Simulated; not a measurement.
# GdIn5Rh: which magnetic order is lowest

Does GdIn5Rh prefer parallel or opposed moments?

Method: LDA with U = 6 eV on Gd f; plane-wave spin-polarised DFT, collinear, default PAW files, self-consistent single point.

### Step 1. The starting structure

Symmetry: P4/mmm, No. 123, tetragonal system. Conventional cell: a = 4.646 Å, b = 4.646 Å, c = 7.472 Å, α = 90.00°, β = 90.00°, γ = 90.00°. Nearest to Gd lie 12 In at 3.24 to 3.29 Å. Nearest to In lie 2 Rh at 2.75 Å and 7 In at 2.96 to 3.29 Å and 2 Gd at 3.24 Å. Nearest to In lie 8 In at 3.24 Å and 4 Gd at 3.29 Å. Nearest to Rh lie 8 In at 2.75 Å. Farther neighbours are not listed.

### Step 2. Run 1 (ferro +)

The first start has every moment pointing the same way.

File input.yaml:

```yaml
crystal:
  lattice:
    - [4.64585129, 0.0, 0.0]
    - [0.0, 4.64585129, 0.0]
    - [0.0, 0.0, 7.47232489]
  atoms:
    - { symbol: Gd, position: [0.0, 0.0, 0.0], spin: 7.0 }
    - { symbol: In, position: [0.0, 0.5, 0.30212564] }
    - { symbol: In, position: [0.0, 0.5, 0.69787436] }
    - { symbol: In, position: [0.5, 0.0, 0.30212564] }
    - { symbol: In, position: [0.5, 0.0, 0.69787436] }
    - { symbol: In, position: [0.5, 0.5, 0.0] }
    - { symbol: Rh, position: [0.0, 0.0, 0.5] }
magnetization:
  spin_polarized: true
kpoints:
  mp_grid: { grid: [8, 8, 6] }
hamiltonian:
  xc: lda
  hubbard: { sites: [{ species: Gd, l: f, u_eff: 6.0 }] }
scf:
  occupations: { method: fermi_dirac, width: 0.15 }
  lower_state_search: "off"
checkpoint:
  write: ground.run
  compress: false
  write_wavefunctions: false
  write_every: 100000
output:
  write_density: true
  write_potential: true
  elf: true
  volumetric_format: npy
```

On the command line:

```console
$ dft run input.yaml --threads 8 --pin off --max-ram 15360MiB --backend cpu --events-out ev --progress --plain --runs-dir out
```

Numbers of over 12 decimals in the logs are rounded to 6 here.

What it wrote:

```text
Gd: projections on atomic orbitals take those of the free atom [Kr 4d10] 4f7 5s2 5p6 5d1 6s2, of charge +0.00 (hamiltonian.pseudopotentials.projection_atoms); the dataset's partial waves leave at most 2.5e-4 of an orbital's norm unspanned inside its sphere
In: projections on atomic orbitals take those of the free atom [Kr] 4d10 5s2 5p1, of charge +0.00 (hamiltonian.pseudopotentials.projection_atoms); the dataset's partial waves leave at most 3.8e-6 of an orbital's norm unspanned inside its sphere
Rh: projections on atomic orbitals take those of the free atom [Ar 3d10] 4s2 4p6 4d8 5s1, of charge +0.00 (hamiltonian.pseudopotentials.projection_atoms); the dataset's partial waves leave at most 8.9e-6 of an orbital's norm unspanned inside its sphere
band count auto-derived: 66, from the close of a first SCF at 65 (N_el = 100.0; filled up to band 50; 65 by the electrons, moments and atoms)
Engine: dft, aarch64-unknown-linux-gnu
Pseudopotentials: kind: paw
Pseudopotential: Gd, paw, valence charge 18, recommended cutoff 420 eV (normal), Gd.paw
Pseudopotential: In, paw, valence charge 13, recommended cutoff 420 eV (normal), In.paw
Pseudopotential: Rh, paw, valence charge 17, recommended cutoff 420 eV (normal), Rh.paw
Functional definition: SPW92
  exchange = slater_x
  correlation = pw_c
Crystal: 7 atoms, lattice volume = 161.282 Å³
Basis set: ecut = 420 eV, 3169 PW (Γ)
Bands: 65, of which v1, the nominal top of the filled ones, is band 50 counted from 1 (49 counted from 0)
Symmetry: 16 space group operations
Space group: P4/mmm (ITA 123), of the structure as read, at distance tolerance 5.4e-5 Å
Magnetic group: BNS 123.339 (UNI 999), of the structure as read, at distance tolerance 5.4e-5 Å
k-points: 60 of 384
Non-local potential: Gd, projectors of the file, l = 0: 3, l = 1: 2, l = 2: 2, l = 3: 3
Non-local potential: In, projectors of the file, l = 0: 2, l = 1: 2, l = 2: 2, l = 3: 2
Non-local potential: Rh, projectors of the file, l = 0: 3, l = 1: 2, l = 2: 2, l = 3: 1
PAW form: soft (Blöchl's): semilocal exchange-correlation on the pseudo side does not see the compensation charge
PAW frozen core: Gd, regenerated for the run's functional, and the local potential with it (the file was generated under x = pbe(κ = 0.804, μ = 0.219515), c = pbe(β = 0.066725))
PAW frozen core: In, regenerated for the run's functional, and the local potential with it (the file was generated under x = pbe(κ = 0.804, μ = 0.219515), c = pbe(β = 0.066725))
PAW frozen core: Rh, regenerated for the run's functional, and the local potential with it (the file was generated under x = pbe(κ = 0.804, μ = 0.219515), c = pbe(β = 0.066725))
PAW one-centre angular grid: Gd, 590 points (default); XC on 64 Gauss nodes
PAW one-centre angular grid: In, 590 points (default); XC on 64 Gauss nodes
PAW one-centre angular grid: Rh, 590 points (default); XC on 64 Gauss nodes
Initial density: superposition of atomic densities (chi_scale 0.1, normalization cell, long waves kept (reshape's long-wave potential 0.13 eV rms))
Starting moments: Σ|m| = 7 μB on 1 of 7 sites
Initial wavefunctions: pseudopotential atomic-orbital guess
Functional: x = slater, c = lda
SCF iter   1: F=—  HF=-42719.797171 eV  |F-HF|=—  |Δ(HF+E_count)|=         —  Δρ=3.81e-1 (↑1.79e-1 ↓3.81e-1)  dr2=1.04e3  dr2_m=2.27e1  M=1.174 μB ∫|m|=1.605 μB  β_m=0.30  ethr=3.10e-3  ⟨swp⟩=7.1  Hψ=29501  notcnv=0
preconditioner: auto → Kerker (q_TF=auto, 2.519 Å⁻¹)  [metal: Δε(μ)=0.001 eV  Ē_g=13.352 eV  σ=0.150 eV  W_gap=0.00  n_scr=36 (ndim 8)  ℏωp=27.7 eV  f_vac=0.000  D(μ)=4.17/eV (n_scr^D=36)]
spin=Collinear: Kerker preconditioning applied to the charge; magnetization (m = ρ↑ − ρ↓) channel mixes plain (no charge-response kernel on spin).
SCF iter   2: F=—  HF=-42799.441054 eV  |F-HF|=—  |Δ(HF+E_count)|=    7.96e1  Δρ=4.01e-1 (↑4.01e-1 ↓2.33e-1)  dr2=7.35e2  dr2_m=1.22e1  M=0.490 μB ∫|m|=0.548 μB  β_m=0.30  ethr=3.10e-3  ⟨swp⟩=11.2  Hψ=30760  notcnv=1  defer=171
SCF iter   3: F=—  HF=-42693.548511 eV  |F-HF|=—  |Δ(HF+E_count)|=    1.06e2  Δρ=2.08e-1 (↑9.44e-2 ↓2.08e-1)  dr2=2.87e1  dr2_m=3.22e1  M=6.557 μB ∫|m|=6.711 μB  β_m=1.00  ethr=3.10e-3  ⟨swp⟩=5.2  Hψ=25772  notcnv=0  defer=170
SCF iter   4: F=—  HF=-42685.410700 eV  |F-HF|=—  |Δ(HF+E_count)|=    8.14e0  Δρ=5.44e-2 (↑2.79e-2 ↓5.44e-2)  dr2=4.58e0  dr2_m=2.19e0  M=7.146 μB ∫|m|=7.445 μB  β_m=1.00  ethr=3.10e-3  ⟨swp⟩=4.8  Hψ=20662  notcnv=0  defer=52
SCF iter   5: F=—  HF=-42688.589710 eV  |F-HF|=—  |Δ(HF+E_count)|=    3.18e0  Δρ=7.28e-2 (↑1.81e-2 ↓7.28e-2)  dr2=1.97e1  dr2_m=1.63e0  M=5.979 μB ∫|m|=6.310 μB  β_m=0.30  ethr=3.10e-3  ⟨swp⟩=3.4  Hψ=17014  notcnv=0  defer=42
Mixer restart at iter 5: flushing history
spin-set hold released at iteration 5 (site moments contracting): the magnetisation degrees of freedom join the quasi-Newton model from the next iteration; the mixer history was flushed
SCF iter   6: F=—  HF=-42691.949217 eV  |F-HF|=—  |Δ(HF+E_count)|=    3.36e0  Δρ=2.81e-2 (↑1.38e-2 ↓2.81e-2)  dr2=3.10e0  dr2_m=9.42e-2  M=7.083 μB ∫|m|=7.319 μB  β_m=0.35  ethr=3.10e-3  ⟨swp⟩=4.6  Hψ=19003  notcnv=0  defer=66
SCF iter   7: F=—  HF=-42693.050034 eV  |F-HF|=—  |Δ(HF+E_count)|=    1.10e0  Δρ=1.77e-2 (↑4.19e-3 ↓1.77e-2)  dr2=8.01e-1  dr2_m=1.27e-1  M=7.105 μB ∫|m|=7.351 μB  β_m=0.24  ethr=3.10e-3  ⟨swp⟩=3.7  Hψ=17238  notcnv=0  defer=56
SCF iter   8: F=—  HF=-42694.305641 eV  |F-HF|=—  |Δ(HF+E_count)|=    1.26e0  Δρ=3.38e-3 (↑3.17e-3 ↓3.38e-3)  dr2=3.50e-1  dr2_m=5.30e-4  M=7.118 μB ∫|m|=7.371 μB  β_m=0.50  ethr=8.01e-4  ⟨swp⟩=3.2  Hψ=17283  notcnv=0  defer=50
SCF iter   9: F=—  HF=-42694.648494 eV  |F-HF|=—  |Δ(HF+E_count)|=   3.43e-1  Δρ=1.19e-2 (↑2.94e-3 ↓1.19e-2)  dr2=3.57e-1  dr2_m=7.29e-2  M=7.128 μB ∫|m|=7.376 μB  β_m=0.75  ethr=3.50e-4  ⟨swp⟩=2.5  Hψ=16056  notcnv=0  defer=44
[...]
SCF iter  11: F=—  HF=-42694.610273 eV  |F-HF|=—  |Δ(HF+E_count)|=   2.25e-2  Δρ=1.87e-3 (↑6.50e-4 ↓1.87e-3)  dr2=1.95e-2  dr2_m=6.73e-4  M=7.118 μB ∫|m|=7.351 μB  β_m=0.84  ethr=1.64e-4  ⟨swp⟩=2.2  Hψ=11187  notcnv=0  defer=38
SCF iter  12: F=—  HF=-42694.605274 eV  |F-HF|=—  |Δ(HF+E_count)|=   5.00e-3  Δρ=4.26e-4 (↑4.23e-4 ↓4.26e-4)  dr2=2.02e-3  dr2_m=1.75e-6  M=7.115 μB ∫|m|=7.344 μB  β_m=0.78  ethr=1.95e-5  ⟨swp⟩=2.1  Hψ=14763  notcnv=0  defer=21
SCF iter  13: F=—  HF=-42694.605163 eV  |F-HF|=—  |Δ(HF+E_count)|=   1.11e-4  Δρ=1.68e-4 (↑1.62e-4 ↓1.68e-4)  dr2=3.18e-4  dr2_m=8.53e-7  M=7.115 μB ∫|m|=7.343 μB  β_m=0.86  ethr=2.02e-6  ⟨swp⟩=2.0  Hψ=9830  notcnv=0  defer=18
SCF iter  14: F=—  HF=-42694.605137 eV  |F-HF|=—  |Δ(HF+E_count)|=   2.65e-5  Δρ=5.23e-5 (↑5.23e-5 ↓4.84e-5)  dr2=3.48e-5  dr2_m=1.08e-7  M=7.115 μB ∫|m|=7.343 μB  β_m=0.93  ethr=3.18e-7  ⟨swp⟩=2.0  Hψ=12561  notcnv=0  defer=13
SCF iter  15: F=—  HF=-42694.605137 eV  |F-HF|=—  |Δ(HF+E_count)|=   8.65e-8  Δρ=1.56e-5 (↑1.56e-5 ↓1.37e-5)  dr2=2.50e-6  dr2_m=2.24e-8  M=7.115 μB ∫|m|=7.343 μB  β_m=0.96  ethr=3.48e-8  ⟨swp⟩=2.0  Hψ=9096  notcnv=0  defer=13
SCF iter  16: F=—  HF=-42694.605137 eV  |F-HF|=—  |Δ(HF+E_count)|=   2.95e-7  Δρ=4.83e-6 (↑4.83e-6 ↓4.64e-6)  dr2=1.69e-7  dr2_m=3.71e-10  M=7.115 μB ∫|m|=7.343 μB  β_m=0.87  ethr=2.50e-9  ⟨swp⟩=2.0  Hψ=13322  notcnv=0  defer=13
SCF iter  17: F=-42694.605137 eV  HF=-42694.605137 eV  |F-HF|=2.14e-8  |Δ(HF+E_count)|=   3.80e-8  Δρ=1.56e-6 (↑1.54e-6 ↓1.56e-6)  dr2=3.64e-8  dr2_m=5.93e-11  M=7.115 μB ∫|m|=7.343 μB  ethr=1.00e-10  ⟨swp⟩=6.6  Hψ=24978  notcnv=0
SCF 1, on 65 bands, converged in 17 iterations: F = -42694.605137 eV; the run's SCF on all bands comes behind
  greatest PAW one-centre occupation: 1.000 electrons in one spin orbital (limit 2), on the Rh atom at site 6 (counted from 0), in its partial waves of l = 0
The result of the SCF on 65 bands, without forces or a stress, told ahead of the SCF on all bands, whose result is the run's:
SCF converged after 17 iterations
Magnetization: 7.1154 μB (53.5577 up, 46.4423 down)
Absolute magnetization: 7.3411 μB (∫|ρ↑−ρ↓|, with the PAW one-centre terms)
Spin contamination: 0.1565 ħ² per cell (⟨S²⟩ above its minimum at these occupations)
Per-site moments (μB) at R_I (Å): [(7.120610, 1.336185), (-0.0077263, 1.135851), (-0.0077263, 1.135851), (-0.0077263, 1.135851), (-0.0077263, 1.135851), (-0.013655, 1.336185), (-0.023680, 1.135851)]
Free energy (F): -42694.605137 eV
Harris-Foulkes:  -42694.605137 eV  (|F-HF|=2.14e-8)
Internal energy: -42694.417364 eV  (E = F + TS)
E sigma→0 (E₀):  -42694.511250 eV
Entropy (-TS):   -0.187773 eV (-26.825 meV/atom)
Fermi energy:    12.608683 eV
--- Per-component energies (eV) ---
  E_band       = -264.368578
  E_kinetic    = 2202.365331
  E_local      = -9610.677121  (includes V_loc(G=0)·N_el)
  E_nonlocal   = 2500.919758
  E_hartree    = 3799.537726
  E_xc         = -1524.728594
  E_vxc        = -1042.570191  (∫ρ·V_xc dr)
  E_hubbard    = 0.074159  (on-site DFT+U / exact-exchange correction)
  E_vhub       = -20.900711  (the Hubbard potential's part of the band-sum identity)
  E_paw        = -29781.826950  (= ΣΔE_a)
  E_vpaw       = -1892.576853  (= ΣTr[D̂ρ^β])
  E_aug_tail   = 0.000878  (compensation charges beyond the density's cutoff)
  E_ewald      = -10283.406748
  E_core_change = 3.324197  (= ΣΔE_core)
  E_smearing   = -0.187773  (= −TS)
  E_closure    = -0.000000  (closes the sum)
  Σ components = -42694.605137   (vs F -42694.605137, Δ=0.00e0)
--- Band table (eV; the first three rows and the last of 120) ---
  k-point 0 ↑: bands = [... 46 lower, 10.0899, 10.6502, 10.7143, 10.9342, 10.9342, 11.7907, 13.0551, 13.0551, ... 11 higher]
  k-point 1 ↑: bands = [... 46 lower, 10.0709, 10.4133, 10.7143, 10.9142, 10.9142, 12.1019, 12.8743, 12.9525, ... 11 higher]
  k-point 2 ↑: bands = [... 46 lower, 9.9014, 10.0937, 10.7143, 10.8660, 10.8660, 11.8946, 12.5615, 12.7987, ... 11 higher]
  k-point 59 ↓: bands = [... 46 lower, 11.8754, 11.8754, 13.3704, 14.7631, 14.7631, 15.2248, 15.2502, 15.2513, ... 11 higher]
Bands: 66, of which v1, the nominal top of the filled ones, is band 50 counted from 1 (49 counted from 0)
Initial density: handed on by an earlier stage of this run
Starting moments: Σ|m| = 7 μB on 1 of 7 sites; this step starts from the density that it was given
iter 1 solved again at ethr=4.60e-8 eV; its pass at ethr=3.10e-3 eV (dr2=4.60e-5 eV) is discarded
SCF iter   1: F=—  HF=-42694.605137 eV  |F-HF|=—  |Δ(HF+E_count)|=         —  Δρ=1.56e-6 (↑1.51e-6 ↓1.56e-6)  dr2=3.54e-8  dr2_m=6.19e-11  M=7.115 μB ∫|m|=7.343 μB  β_m=0.30  ethr=4.60e-8  ⟨swp⟩=3.5  Hψ=53123  notcnv=0
preconditioner: auto → Kerker (q_TF=auto, 2.519 Å⁻¹)  [metal: Δε(μ)=0.020 eV  Ē_g=14.286 eV  σ=0.150 eV  W_gap=0.03  n_scr=36 (ndim 8)  ℏωp=27.7 eV  f_vac=0.012  D(μ)=2.48/eV (n_scr^D=14)]
spin=Collinear: Kerker preconditioning applied to the charge; magnetization (m = ρ↑ − ρ↓) channel mixes plain (no charge-response kernel on spin).
SCF iter   2: F=-42694.605137 eV  HF=-42694.605137 eV  |F-HF|=8.03e-9  |Δ(HF+E_count)|=   7.01e-9  Δρ=1.13e-6 (↑1.13e-6 ↓1.10e-6)  dr2=1.84e-8  dr2_m=2.84e-11  M=7.115 μB ∫|m|=7.343 μB  ethr=3.54e-11  ⟨swp⟩=7.6  Hψ=28177  notcnv=0
SCF 2 converged in 2 iterations: F = -42694.605137 eV  dr2 = 1.84e-8
SCF converged after 19 iterations (17 of them on 65 bands)
Magnetization: 7.1154 μB (53.5577 up, 46.4423 down)
Absolute magnetization: 7.3411 μB (∫|ρ↑−ρ↓|, with the PAW one-centre terms)
Spin contamination: 0.1565 ħ² per cell (⟨S²⟩ above its minimum at these occupations)
Per-site moments (μB) at R_I (Å): [(7.120610, 1.336185), (-0.0077263, 1.135851), (-0.0077263, 1.135851), (-0.0077263, 1.135851), (-0.0077263, 1.135851), (-0.013655, 1.336185), (-0.023681, 1.135851)]
Free energy (F): -42694.605137 eV
Harris-Foulkes:  -42694.605137 eV  (|F-HF|=8.03e-9)
Internal energy: -42694.417363 eV  (E = F + TS)
E sigma→0 (E₀):  -42694.511250 eV
Entropy (-TS):   -0.187773 eV (-26.825 meV/atom)
Fermi energy:    12.608688 eV
--- Per-component energies (eV) ---
  E_band       = -264.368270
  E_kinetic    = 2202.364841
  E_local      = -9610.672899  (includes V_loc(G=0)·N_el)
  E_nonlocal   = 2500.918659
  E_hartree    = 3799.534517
  E_xc         = -1524.728600
  E_vxc        = -1042.570184  (∫ρ·V_xc dr)
  E_hubbard    = 0.074159  (on-site DFT+U / exact-exchange correction)
  E_vhub       = -20.900711  (the Hubbard potential's part of the band-sum identity)
  E_paw        = -29781.826368  (= ΣΔE_a)
  E_vpaw       = -1892.576406  (= ΣTr[D̂ρ^β])
  E_aug_tail   = 0.000878  (compensation charges beyond the density's cutoff)
  E_ewald      = -10283.406748
  E_core_change = 3.324197  (= ΣΔE_core)
  E_smearing   = -0.187773  (= −TS)
  E_closure    = 0.000000  (closes the sum)
  Σ components = -42694.605137   (vs F -42694.605137, Δ=0.00e0)
--- Band table (eV; the first three rows and the last of 120) ---
  k-point 0 ↑: bands = [... 46 lower, 10.0899, 10.6502, 10.7143, 10.9342, 10.9342, 11.7907, 13.0551, 13.0551, ... 12 higher]
  k-point 1 ↑: bands = [... 46 lower, 10.0709, 10.4133, 10.7143, 10.9142, 10.9142, 12.1020, 12.8743, 12.9525, ... 12 higher]
  k-point 2 ↑: bands = [... 46 lower, 9.9014, 10.0937, 10.7144, 10.8660, 10.8660, 11.8946, 12.5615, 12.7987, ... 12 higher]
  k-point 59 ↓: bands = [... 46 lower, 11.8754, 11.8754, 13.3704, 14.7631, 14.7631, 15.2248, 15.2502, 15.2513, ... 12 higher]
Occupation matrices written to <dir>
```

Elapsed: 25 s, on 8 threads of Arm Neoverse V2, shared host; peak memory 1.6 GiB.

Site moment by atom:

```csv
atom,site moment (μB)
Gd1,7.12
In2,-0.01
In3,-0.01
In4,-0.01
In5,-0.01
In6,-0.01
Rh7,-0.02
```

The run ends ferromagnetic, with moments up to 7.12 μB.

Spin density in the ac plane at fractional y = 0.000, with atoms of Gd and In and Rh within 0.2 Å of it.

Values in e/Å³, 22 rows by 14 columns, each cell a mean:
```
10  5  1  0  0  0  0  0  0  0  0  0  2  7
 2  1  0  0  0  0  0  0  0  0  0  0  0  2
 0  0  0  0  0  0  0  0  0  0  0  0  0  0
 0  0  0  0  0  0  0  0  0  0  0  0  0  0
 0  0  0  0  0  0  0  0  0  0  0  0  0  0
 0  0  0  0  0  0  0  0  0  0  0  0  0  0
 0  0  0  0  0  0  0  0  0  0  0  0  0  0
 0  0  0  0  0  0  0  0  0  0  0  0  0  0
 0  0  0  0  0  0  0  0  0  0  0  0  0  0
 0  0  0  0  0  0  0  0  0  0  0  0  0  0
 0  0  0  0  0  0  0  0  0  0  0  0  0  0
 0  0  0  0  0  0  0  0  0  0  0  0  0  0
 0  0  0  0  0  0  0  0  0  0  0  0  0  0
 0  0  0  0  0  0  0  0  0  0  0  0  0  0
 0  0  0  0  0  0  0  0  0  0  0  0  0  0
 0  0  0  0  0  0  0  0  0  0  0  0  0  0
 0  0  0  0  0  0  0  0  0  0  0  0  0  0
 0  0  0  0  0  0  0  0  0  0  0  0  0  0
 0  0  0  0  0  0  0  0  0  0  0  0  0  0
 1  0  0  0  0  0  0  0  0  0  0  0  0  1
 6  3  0  0  0  0  0  0  0  0  0  0  1  4
13  6  1  0  0  0  0  0  0  0  0  0  3 10
```
Columns run along a (4.6 Å), rows up along c (7.5 Å). Atoms in or near the plane, at fractional coordinates: Gd at (0.00, 0.00), In at (0.50, 0.30), In at (0.50, 0.70), Rh at (0.00, 0.50).

Valence density in the ac plane at fractional y = 0.000, with atoms of Gd and In and Rh within 0.2 Å of it. It is the smooth field of the valence electrons, not physical close to the nuclei.

Values in e/Å³, 22 rows by 14 columns, each cell a mean:
```
11  7  2  0  0  0  0  0  0  0  0  1  4  9
 5  3  1  0  0  0  0  0  0  0  0  1  2  4
 1  1  0  0  0  0  0  0  0  0  0  0  0  1
 0  0  0  0  0  0  1  1  0  0  0  0  0  0
 0  0  0  0  0  1  2  3  2  1  0  0  0  0
 0  0  0  0  1  3  7  9  5  2  0  0  0  0
 0  0  0  0  1  3  9 12  7  2  0  0  0  0
 1  0  0  0  1  2  5  7  4  1  0  0  0  0
 3  2  1  0  0  1  2  2  1  1  0  0  1  2
 9  5  2  0  0  0  0  0  0  0  0  1  3  7
14  9  3  1  0  0  0  0  0  0  0  1  5 11
11  7  2  1  0  0  0  0  0  0  0  1  4  9
 5  3  1  0  0  1  1  1  1  0  0  1  2  4
 1  1  0  0  0  1  3  4  3  1  0  0  1  1
 0  0  0  0  1  3  8 10  6  2  0  0  0  0
 0  0  0  0  1  3  8 11  6  2  0  0  0  0
 0  0  0  0  1  2  4  5  3  1  0  0  0  0
 0  0  0  0  0  1  1  1  1  0  0  0  0  0
 1  0  0  0  0  0  0  0  0  0  0  0  0  0
 3  2  1  0  0  0  0  0  0  0  0  0  1  2
 8  5  2  0  0  0  0  0  0  0  0  1  3  7
13  8  3  1  0  0  0  0  0  0  0  1  5 11
```
Columns run along a (4.6 Å), rows up along c (7.5 Å). Atoms in or near the plane, at fractional coordinates: Gd at (0.00, 0.00), In at (0.50, 0.30), In at (0.50, 0.70), Rh at (0.00, 0.50).

ELF in the ac plane at fractional y = 0.000, with atoms of Gd and In and Rh within 0.2 Å of it. It is the smooth field of the valence electrons, not physical close to the nuclei.

Ten even steps from '_' (0.00) to '@' (0.81), each cell a mean:
```
**@@@@==....----::....**@@%%
@@@@##::..--====--::..==%%@@
##++--..::====--==--::::==**
......::--------------::....
....::------::..::------::..
----------::____..::--==----
----------..______::--------
--::------::____..::--------
**++--------::::::------==++
@@##++------------------**%%
@@%%**----==----====--==##@@
@@%%++------------------##@@
##**==------------------==##
==--------::....::--------==
::--------..______::------::
----==----..______::--==----
::::------::....::--------::
......----------------::....
==--....--==------==::..::--
@@%%++::::--======--..--##@@
%%@@%%--..::------....**@@@@
--%%@@==....::--::..::##@@**
```
Columns run along a (4.6 Å), rows up along c (7.5 Å). Atoms in or near the plane, at fractional coordinates: Gd at (0.00, 0.00), In at (0.50, 0.30), In at (0.50, 0.70), Rh at (0.00, 0.50).

[end of part 1 of 2]

[Logs and program files are shortened in this print: banners, set-up blocks, solver, clock and traceback lines can be left out without a mark of their own.]

[Logs are printed without paths, hosts, clocks, repeated set-up lines and the standing remarks that a program may print on its own settings, such as how far it seeks lower states.]

[Hosts, paths, dates, database ids (printed as entryN), source tags and the programs' standing remarks are cut or masked in the printed files.]

[Where a cell is said to come from a database of computed structures, the database is the Materials Project.]
